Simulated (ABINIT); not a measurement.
# A GW chain in ABINIT: BN (P6_3/mmc), part 3 of 3

How does a plane-wave GW calculation on BN (P6_3/mmc) run from the first input to the gap?

ABINIT 10.8.3; LDA and many-body steps on it, plane waves. Known limits of the many-body steps: not at the basis limit; coarse k mesh.

So far. Step 4 (Empty states on the mesh, 6×6×2 mesh, 190 bands): On this mesh the gap is 4.124 eV. Step 5 (Screening, 6×6×2 mesh, 182 bands, screening to 244.9 eV): Local fields lower ε∞ by 7 %. On a Γ-centred mesh this coarse the value itself is usually too large, while a short band sum pulls it down.

### Step 6. Self-energy, 6×6×2 mesh, 182 bands, screening to 244.9 eV

The self-energy is evaluated for the states that the input lists, and the levels follow from it, in one-shot runs by the linearised quasiparticle equation.

This step: G0W0 on LDA, plane waves, norm-conserving pseudopotentials.

Contents of run.abi:

```
acell 3*1.0 Angstrom
rprim 
  2.503989999987 0.000000000003 0.000000000000
  -1.251994999996 2.168518950810 0.000000000000
  0.000000000000 0.000000000000 6.661200000000
ntypat 2
znucl 5 7
natom 4
typat 1 1 2 2
xred 
  0.333333333333 0.666666666667 0.250000000000
  0.666666666667 0.333333333333 0.750000000000
  0.333333333333 0.666666666667 0.750000000000
  0.666666666667 0.333333333333 0.250000000000
pp_dirpath "pseudos"
pseudos "B.upf, N.upf"
ecut 36
ngkpt 6 6 2
nshiftk 1
shiftk 0 0 0
kptopt 1
chksymbreak 0
istwfk *1
occopt 1
irdwfk 1
optdriver 4
nband 182
gwcalctyp 0
ecutsigx 36
symsigma 1
nkptgw 5
kptgw 
  0.3333333333 0.3333333333 0.5000000000
  0.5000000000 0.0000000000 0.0000000000
  0.0000000000 0.0000000000 0.0000000000
  0.0000000000 0.0000000000 0.5000000000
  0.5000000000 0.0000000000 0.5000000000
bdgw 
  7 10
  7 10
  7 10
  5 10
  7 10
ecuteps 9
irdscr 1
ppmodel 1
indata_prefix "in"
outdata_prefix "out"
tmpdata_prefix "tmp"
```

Run with:

```sh
$ OMP_NUM_THREADS=1 mpirun -n 4 abinit run.abi > log
```

Numbers of over 12 decimals in the logs are rounded to 6 here.

Log:

```text
.Version 10.8.3 of ABINIT. v10.8.2 released Aug 2026.

 Symmetries : space group P6_3/m m c (#194); Bravais hP (primitive hexag.)
[... echo of the input left out ...]
== DATASET  1 ==================================================================
-   mpi_nproc: 4, omp_nthreads: 1 (-1 if OMP is not activated)

--- !DatasetInfo
iteration_state: {dtset: 1, }
dimensions: {natom: 4, nkpt: 14, mband: 182, nsppol: 1, nspinor: 1, nspden: 1, mpw: 2542, }
cutoff_energies: {ecut:  36.0, pawecutdg:  -1.0, }
electrons: {nelect:   1.60000000E+01, charge:   0.00000000E+00, occopt:   1.00000000E+00, tsmear:   1.00000000E-02, }

 SIGMA: Calculation of the GW corrections

 Based on a program developped by R.W. Godby, V. Olevano, G. Onida, and L. Reining.
 Incorporated in ABINIT by V. Olevano, G.-M. Rignanese, and M. Torrent.
.Using double precision arithmetic ; gwpc =  8

[... cell and pseudopotentials left out ...]
--------------------------------------------------------------------------------

 ==== K-mesh for the wavefunctions ====
 Number of points in the irreducible wedge :    14
[... list of points left out ...]
 Together with 24 symmetry operations and time-reversal symmetry
 yields    72 points in the full Brillouin Zone.

 ==== Q-mesh for screening function ====
 Number of points in the irreducible wedge :    14
[... list of points left out ...]
 Together with 24 symmetry operations and time-reversal symmetry
 yields    72 points in the full Brillouin Zone.

 vcoul_init : cutoff-mode = AUXILIARY_FUNCTION
 q-points for optical limit:   1
     1)      0.000010    0.000020    0.000030
 setmesh: FFT mesh size selected  =    24x   24x   72
          total number of points  =        41472

 Number of electrons calculated from density =   16.0000; Expected =   16.0000
 average of density, n =  0.065550
 r_s =    1.5386
 omega_plasma =   24.6969 [eV]

 === KS Band Gaps ===
  >>>> For spin  1
   Minimum direct gap =   4.5317 [eV], located at k-point      :   0.3333  0.3333  0.5000
   Fundamental gap    =   4.1235 [eV], Top of valence bands at :   0.3333  0.3333  0.5000
                                       Bottom of conduction at :   0.5000  0.0000  0.0000
 SIGMA fundamental parameters:
 PLASMON POLE MODEL  1
 number of plane-waves for SigmaX                 2481
 number of plane-waves for SigmaC and W            311
 number of plane-waves for wavefunctions          2481
 number of bands                                   182
 number of independent spin polarizations            1
 number of spinorial components                      1
 number of k-points in IBZ                          14
 number of q-points in IBZ                          14
 number of symmetry operations                      24
 number of k-points in BZ                           72
 number of q-points in BZ                           72
 number of frequencies for dSigma/dE                 9
 frequency step for dSigma/dE [eV]                0.25
 number of omega for Sigma on real axis              0
 max omega for Sigma on real axis  [eV]           0.00
 zcut for avoiding poles [eV]                     0.10

 EPSILON^-1 parameters (SCR file):
 dimension of the eps^-1 matrix on file            311
 dimension of the eps^-1 matrix used               311
 number of plane-waves for wavefunctions          2481
 number of bands                                   182
 number of q-points in IBZ                          14
 number of frequencies                               2
 number of real frequencies                          1
 number of imag frequencies                          1

 matrix elements of self-energy operator (all in [eV])

 Perturbative Calculation

--- !SelfEnergy_ee
iteration_state: {dtset: 1, }
kpoint     : [   0.333,    0.333,    0.500, ]
spin       : 1
KS_gap     :    4.532
QP_gap     :    6.202
Delta_QP_KS:    1.670
data: !SigmaeeData |
     Band     E0 <VxcDFT>   SigX SigC(E0)      Z dSigC/dE  Sig(E)    E-E0       E
        7   2.518 -16.484 -19.872   2.343   0.797  -0.255 -17.317  -0.833   1.685
        8   2.518 -16.484 -19.872   2.343   0.797  -0.255 -17.317  -0.833   1.685
        9   7.049 -11.120  -5.635  -4.471   0.826  -0.211 -10.282   0.838   7.887
       10   7.049 -11.120  -5.635  -4.471   0.826  -0.211 -10.282   0.838   7.887

--- !SelfEnergy_ee
iteration_state: {dtset: 1, }
kpoint     : [   0.500,    0.000,    0.000, ]
spin       : 1
KS_gap     :    4.560
QP_gap     :    6.242
Delta_QP_KS:    1.682
data: !SigmaeeData |
     Band     E0 <VxcDFT>   SigX SigC(E0)      Z dSigC/dE  Sig(E)    E-E0       E
        7   1.052 -14.770 -18.519   2.505   0.798  -0.254 -15.762  -0.992   0.060
        8   2.081 -16.252 -19.861   2.492   0.795  -0.258 -17.140  -0.888   1.194
        9   6.641 -10.543  -5.349  -4.240   0.834  -0.199  -9.748   0.795   7.436
       10   8.060 -12.660  -7.031  -4.457   0.818  -0.223 -11.702   0.958   9.019

--- !SelfEnergy_ee
iteration_state: {dtset: 1, }
kpoint     : [   0.000,    0.000,    0.000, ]
spin       : 1
KS_gap     :    6.264
QP_gap     :    8.050
Delta_QP_KS:    1.786
data: !SigmaeeData |
     Band     E0 <VxcDFT>   SigX SigC(E0)      Z dSigC/dE  Sig(E)    E-E0       E
        7   1.211 -18.222 -22.786   3.111   0.804  -0.244 -19.389  -1.168   0.043
        8   1.211 -18.222 -22.786   3.111   0.804  -0.244 -19.389  -1.168   0.043
[...]
--- !SelfEnergy_ee
iteration_state: {dtset: 1, }
kpoint     : [   0.000,    0.000,    0.500, ]
spin       : 1
KS_gap     :    8.665
QP_gap     :   10.675
Delta_QP_KS:    2.010
data: !SigmaeeData |
     Band     E0 <VxcDFT>   SigX SigC(E0)      Z dSigC/dE  Sig(E)    E-E0       E
[...]
10   9.857 -11.094  -5.719  -4.362   0.828  -0.207 -10.255   0.839  10.696

--- !SelfEnergy_ee
iteration_state: {dtset: 1, }
kpoint     : [   0.500,    0.000,    0.500, ]
spin       : 1
KS_gap     :    5.534
QP_gap     :    7.315
Delta_QP_KS:    1.781
data: !SigmaeeData |
     Band     E0 <VxcDFT>   SigX SigC(E0)      Z dSigC/dE  Sig(E)    E-E0       E
        7   1.586 -15.522 -19.193   2.489   0.797  -0.255 -16.464  -0.941   0.645
        8   1.586 -15.522 -19.193   2.489   0.797  -0.255 -16.464  -0.941   0.645
        9   7.120 -11.212  -5.954  -4.244   0.829  -0.206 -10.372   0.840   7.960
       10   7.120 -11.212  -5.954  -4.244   0.829  -0.206 -10.372   0.840   7.960

== END DATASET(S) ==============================================================
================================================================================

 -outvars: echo values of variables after computation  --------
           etotal      0.0000000000E+00
            nband         182
             nkpt          14
          spgroup         194
 [... the other variables as echoed above ...]

 Calculation completed.
```

It took 93 s on 4 MPI ranks of Arm Neoverse V1, shared host; peak memory 1.4 GiB; 6.2 min of CPU time.

This step gave:

| Item | Value |
| --- | --- |
| G0W0 gap on the mesh | 5.751 eV |
| starting gap on the mesh | 4.124 eV |
| k of the valence top | 0.3333, 0.3333, 0.5 |
| k of the conduction bottom | 0.5, 0, 0 |
| Z at the valence top | 0.797 |
| Z at the conduction bottom | 0.834 |
| least direct G0W0 gap on the computed points | 6.202 eV |

The gap on the mesh goes from 4.12 eV to 5.75 eV, a correction of +1.63 eV. The start differs from the 4.25 eV found before because the two sample other k points.

Limits: finite bands, cutoff and mesh; coarse k mesh. v1 is the top filled band, c1 the lowest empty one. The levels before and after the correction (eV, zero at the valence-band top of each column):

```csv
,conduction bottom,valence top
Kohn-Sham,4.12,0.00
G0W0,5.75,0.00
```

```
                             level  energy (eV)
Kohn-Sham  (0.333 0.333 0.5) v2-v1        0.000
Kohn-Sham  (0.333 0.333 0.5) c1-c2        4.532
Kohn-Sham             (0.5 0 0) v2       -1.466
Kohn-Sham             (0.5 0 0) v1       -0.436
Kohn-Sham             (0.5 0 0) c1        4.124
Kohn-Sham             (0.5 0 0) c2        5.543
     G0W0  (0.333 0.333 0.5) v2-v1        0.000
     G0W0  (0.333 0.333 0.5) c1-c2        6.202
     G0W0             (0.5 0 0) v2       -1.625
     G0W0             (0.5 0 0) v1       -0.491
     G0W0             (0.5 0 0) c1        5.751
     G0W0             (0.5 0 0) c2        7.334
```

### Step 7. Where the time went

Times are wall times on 4 MPI ranks of Arm Neoverse V1, shared host, good to a factor of about two.

```csv
step,time,share,memory (GiB)
ground state,12 s,4 %,0.28
bands along the symmetry lines,14 s,5 %,0.29
empty states on the mesh,59 s,21 %,1.6
screening,1.8 min,38 %,1.2
self-energy,93 s,33 %,1.4
```

### Step 8. Outcome

| Quantity | Value |
| --- | --- |
| LDA gap | 4.10 eV, indirect |
| G0W0 gap on the mesh | 5.75 eV |
| G0W0 gap over the zone (rigid shift) | 5.73 eV |
| GW settings | 6×6×2 mesh, 182 bands, screening to 244.9 eV, Godby-Needs plasmon pole |
| known limits | not at the basis limit; coarse k mesh |

G0W0 moves the gap on the mesh from 4.12 eV to 5.75 eV (+1.63 eV), with Z of 0.80 and 0.83 at the edges. The mesh misses the band edges by 0.02 eV in all; a rigid shift gives 5.73 eV for the zone. Local fields lower the RPA ε∞ on this mesh from 4.69 to 4.36; a Γ-centred mesh this coarse tends to raise both, most where the direct gap is narrow, while a short band sum lowers them. Against experiment, by G0W0@LDA: the direct gap of 6.20 eV lies +0.22 eV from the measured 5.98 eV (exciton, quoted 2008). An exciton line or allowed optical edge lies below the quasiparticle gap by the binding energy; a forbidden edge can push the onset above it. The calculation has static nuclei and no excitons; a measured gap holds zero-point and thermal motion, which mostly lowers it. Bands and cutoff are finite, so the gap is not at the basis limit. The miss can reach some tenths of an eV and take either sign; the mesh is an error of its own. The 6×6×2 mesh is coarse for this cell, which bears on the long-range parts of exchange and screening.

[Paths, hosts, dates, memory and timing lines, banners, echoed tables and standing remarks are left out of the program output.]

[Logs are printed without paths, hosts, clocks, repeated set-up lines and the standing remarks that a program may print on its own settings, such as how far it seeks lower states.]

[Runs of the session that timed out or met a known fault of the program may be left out.]

[Hosts, paths, dates, database ids (printed as entryN), source tags and the programs' standing remarks are cut or masked in the printed files.]

[G0W0 gaps are taken among the corrected bands and points alone; a level outside them can change the order at an edge.]

[Where the unnamed code stands beside ABINIT at settings called matched, ABINIT's density can come from a denser mesh and the files from another edition; pairs whose starting gaps differed by over 0.03 eV were left out, so agreement reads better than it is.]
